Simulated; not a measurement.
# Angle-resolved view of monolayer HfBrN, part 3 of 3

Aim: the bands that angle-resolved photoemission would see on monolayer HfBrN, and the vacuum level.

DFT, PBEsol, plane-wave PAW, default files, scalar-relativistic (the session's first sound run).

So far, gap on the k-mesh (eV): step 2 (relaxation, PBEsol) 2.05; step 3 (layer-resolved bands, DOS and potential, PBEsol) 1.97; step 4 (with spin–orbit coupling, PBEsol spin-orbit) 1.93.

### 5. A slab without images along the normal

This step: DFT, PBEsol, plane-wave PAW, default files, scalar-relativistic.

Cutting the Coulomb interaction along the normal removes the images by another route.

File input.yaml:

```yaml
crystal:
  lattice:
    - [3.6045100888, -3.0e-10, 0.0]
    - [-1.8022550442, 3.1215973053, 0.0]
    - [0.0, 0.0, 21.5225651955]
  atoms:
    - { symbol: Br, position: [0.3333333333, 0.6666666667, 0.6498322097] }
    - { symbol: Hf, position: [0.0, 0.0, 0.5593379251] }
    - { symbol: "N", position: [0.6666666667, 0.3333333333, 0.5399510649] }
    - { symbol: "N", position: [0.0, 0.0, 0.4600489351] }
    - { symbol: Hf, position: [0.6666666667, 0.3333333333, 0.4406620749] }
    - { symbol: Br, position: [0.3333333333, 0.6666666667, 0.3501677903] }
  periodic: [true, true, false]
kpoints:
  mp_grid: { grid: [12, 12, 1] }
scf:
  occupations: { method: fermi_dirac, width: 0.02 }
  n_extra_bands: 8
hamiltonian:
  xc: pbesol
  pseudopotentials: { kind: paw }
output:
  forces: true
  write_potential: true
  volumetric_format: []
  dos:
    projected: true
    de: 0.05
    e_range: [-30, 12]
    method: { smearing: { sigma: 0.12, scheme: gaussian } }
```

On the command line:

```sh
$ dft run input.yaml --threads 4 --pin off --max-ram 12288MiB --backend cpu --events-out ev --progress --plain --runs-dir out
```

Numbers of over 12 decimals in the logs are rounded to 6 here.

Log:

```text
Warning: crystal.periodic: the lattice vector that does not repeat stood 0.000° off the slab's normal, 21.523 Å along it as the deck builds it. The run solves the slab on a vector along the normal, 36.699 Å long, with every atom where it was (on the deck's vector they left 15.07 Å outside them, and the widest stretch free of ions among them is 1.95 Å). A fractional position that the run reports is one of the run's ce [...]
crystal.periodic: the lattice vector that does not repeat stood 0.000° off the slab's normal, 21.523 Å along it as the deck builds it. The run solves the slab on a vector along the normal, 36.699 Å long, with every atom where it was (on the deck's vector they left 15.07 Å outside them, and the widest stretch free of ions among them is 1.95 Å). A fractional position that the run reports is one of the run's cell, which [...]
[...]
Crystal: 6 atoms, lattice volume = 412.932 Å³
Basis set: ecut = 420 eV, 7959 PW (Γ), exchange–correlation on 50×50×500 points (8 copies of the dense FFT grid, shifted against one another)
Bands: 46, of which v1, the nominal top of the filled ones, is band 38 counted from 1 (37 counted from 0)
Symmetry: 12 space group operations
[...]
k-points: 19 of 144
[...]
SCF iter   1: F=—  HF=-37436.427004 eV  |F-HF|=—  |Δ(HF+E_count)|=         —  Δρ=4.77e-3  dr2=1.70e-1  ethr=1.77e-3  ⟨swp⟩=13.2  Hψ=5678  notcnv=0  defer=4
[...]
SCF iter   8: F=-37436.392087 eV  HF=-37436.392087 eV  |F-HF|=5.00e-8  |Δ(HF+E_count)|=   1.17e-6  Δρ=2.18e-6  dr2=2.31e-8  ethr=1.32e-10  ⟨swp⟩=31.3  Hψ=11806  notcnv=0
SCF 1 converged in 8 iterations: F = -37436.392087 eV  dr2 = 2.31e-8
[...]
SCF converged after 8 iterations
Free energy (F): -37436.392087 eV
[...]
Internal energy: -37436.392087 eV  (E = F + TS)
E sigma→0 (E₀):  -37436.392087 eV
Fermi energy:    -5.226540 eV
[...]
--- Forces (eV/Å), atoms counted from 1 ---
  atom   1  Br     0.00000000    -0.00000000     0.07988626
  atom   2  Hf     0.00000000    -0.00000000     0.02624646
  atom   3  N     -0.00000000     0.00000000    -0.01974408
  atom   4  N      0.00000000    -0.00000000     0.01974408
  atom   5  Hf    -0.00000000     0.00000000    -0.02624646
  atom   6  Br    -0.00000000     0.00000000    -0.07988626
  max |Σ_I F_I| component: 3.70e-17 eV/Å
--- Band table (eV; the first three rows and the last of 19) ---
  k-point 0: bands = [... 34 lower, -6.8625, -6.7522, -6.7522, -6.3064, -3.0224, -3.0224, -2.8200, -1.7929 (-1.7929°), ... 4 higher]
  k-point 1: bands = [... 34 lower, -7.1256, -6.9847, -6.8035, -6.2213, -2.9612, -2.9566, -2.6550, -1.7252 (-1.7252°), ... 4 higher]
  k-point 2: bands = [... 34 lower, -7.7598, -7.2523, -6.9654, -6.3492, -2.8590, -2.8081, -2.2354, -1.5564 (-1.5564°), ... 4 higher]
  k-point 18: bands = [... 34 lower, -8.6044, -7.6368, -7.6368, -6.5621, -4.2550, -2.9500, -1.2579, -1.2579, ... 4 higher]
  ° read free of the cell's end (the report's vacuum.weakly_bound_levels)
```

Elapsed: 5 s, on 4 threads of AMD EPYC 9R14 (Zen 4), shared host; peak memory 1.1 GiB.

Numbers from this step:

* free energy: -37436.3921 eV
* Fermi energy: -5.227 eV
* gap on the k-mesh: 1.966 eV
* ionisation potential, upper face: 6.221 eV
* upper vacuum level less the lowest empty level (Kohn–Sham affinity): 4.255 eV
* ionisation potential, lower face: 6.221 eV

The planar mean, electrostatic potential oscillates, so the rows of the table below give means over windows of 2 Å about each position, cut where the curve ends. Its maxima inside the range that stand out by 2 % of the span (Å: eV): 8.4: -0.952, 10.7: 0.942, 13.1: -0.860. Its minima: 7.6: -9.39, 9.7: -14.2, 11.7: -14.3, 13.9: -9.48.

From the valence-band maximum. Table of planar mean, electrostatic potential by z; means over each step:

```tsv
z (Å)	planar mean, electrostatic potential (eV)
0	6.22
2	6.22
4	6.22
6	4.79
8	-5.28
10	-7.38
12	-8.35
14	-4.04
16	5.93
18	6.22
20	6.22
22	6.22
24	6.22
26	6.22
28	6.22
30	6.22
32	6.22
34	6.22
36	6.22
```

The two runs compared:

```tsv
quantity	this run	base run	difference
ionisation potential, upper face (eV)	6.2213	6.2211	2.0e-4
upper vacuum level less the lowest empty level (Kohn–Sham affinity) (eV)	4.255	4.2548	2.0e-4
gap on the k-mesh (eV)	1.9663	1.9663	3.4e-6
```

The ionisation potential, upper vacuum level less the lowest empty level (Kohn–Sham affinity) and gap on the k-mesh move by 0.00 eV at most against the base run, so this change doesn't matter for them.

### 6. Results

```yaml
ionisation_potential: 6.22 eV
electron_affinity_kohn_sham: 4.25 eV
hf_5d_centre_of_the_filled_part_above_minus_10_ev_from_the_plotted_curve_layer_3: -3.10 eV
```

In words: The valence top of monolayer HfBrN lies 6.22 eV below the vacuum and the lowest empty level 4.25 eV without spin–orbit coupling (6.19 and 4.26 eV with it). The gap on the path is indirect, from a point between K and Γ to K; with spin–orbit coupling it is indirect, from a point between K and Γ to K, 1.93 eV. At 21.2 eV the valence spectrum has its highest listed peaks within 9.45 eV at 1.7 eV (Br 4p) and 3.8 eV (mixed, Br 4p leading). At 1486.7 eV the valence spectrum has its highest listed peak within 13 eV at 11.0 eV (Hf 4f). The shell named is the one with most of the intensity, cross sections included, not always the one with most states there. In the main run, from 1486.7 eV towards hard X-rays the Br 4s share grows by 20 points, as its cross section falls more slowly with photon energy than those of the shells it gains on. With spin-orbit coupling on, the ionisation potential moves from 6.22 to 6.19 eV. With Coulomb interaction cut along the normal, the ionisation potential stays within 0.02 eV. The structure comes from a computed Materials Project entry, not from a measurement. The in-plane lattice is the parent's, not this functional's own, and band edges are sensitive to such strain. Semilocal functionals put filled localised shells such as Hf 4f too near the top of the filled states. The affinity uses the Kohn–Sham gap, which is too small, so the true affinity is lower and the true ionisation potential usually higher.

[Logs are printed without paths, hosts, clocks, repeated set-up lines and the standing remarks that a program may print on its own settings, such as how far it seeks lower states.]

[Hosts, paths, dates, database ids (printed as entryN), source tags and the programs' standing remarks are cut or masked in the printed files.]

[Maps of the electrostatic potential energy from the program leave out the sawtooth potential of an applied field or a dipole correction, so their vacuum need not be flat; work functions include it.]
